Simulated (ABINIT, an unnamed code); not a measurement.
Planning a run of ABINIT 10.8.3.22 (patched build) on BaLiF3 (Pm-3m). The input:

```
acell 3*1.0 Angstrom
rprim 
  3.988581640000 0.000000000000 0.000000000000
  0.000000000000 3.988581640000 0.000000000000
  0.000000000000 0.000000000000 3.988581640000
ntypat 3
znucl 56 3 9
natom 5
typat 1 2 3 3 3
xred 
  0.000000000000 0.000000000000 0.000000000000
  0.500000000000 0.500000000000 0.500000000000
  0.000000000000 0.500000000000 0.500000000000
  0.500000000000 0.500000000000 0.000000000000
  0.500000000000 0.000000000000 0.500000000000
pp_dirpath "pseudos"
pseudos "Ba.upf, Li.upf, F.upf"
ecut 36
ngkpt 4 4 4
nshiftk 1
shiftk 0 0 0
kptopt 1
chksymbreak 0
iscf -2
irdden 1
istwfk *1
nband 63
nbdbuf 4
tolwfr 1e-09
nstep 60
prtvol 0
indata_prefix "in"
outdata_prefix "out"
tmpdata_prefix "tmp"
```

```sh
abinit run.abi > log
```

**Question.** Estimate wall time and host memory on 1 MPI rank of Arm Neoverse V1, shared host.

It took 1.7 min; on shared hardware allow 52 s to 3.4 min. Peak host memory was 0.1 GiB.

[Paths, hosts, dates, memory and timing lines, banners, echoed tables and standing remarks are left out of the program output.]

[Logs are printed without paths, hosts, clocks, repeated set-up lines and the standing remarks that a program may print on its own settings, such as how far it seeks lower states.]

[Runs of the session that timed out or met a known fault of the program may be left out.]

[Hosts, paths, dates, database ids (printed as entryN), source tags and the programs' standing remarks are cut or masked in the printed files.]

[G0W0 gaps are taken among the corrected bands and points alone; a level outside them can change the order at an edge.]

[Where the unnamed code stands beside ABINIT at settings called matched, ABINIT's density can come from a denser mesh and the files from another edition; pairs whose starting gaps differed by over 0.03 eV were left out, so agreement reads better than it is.]
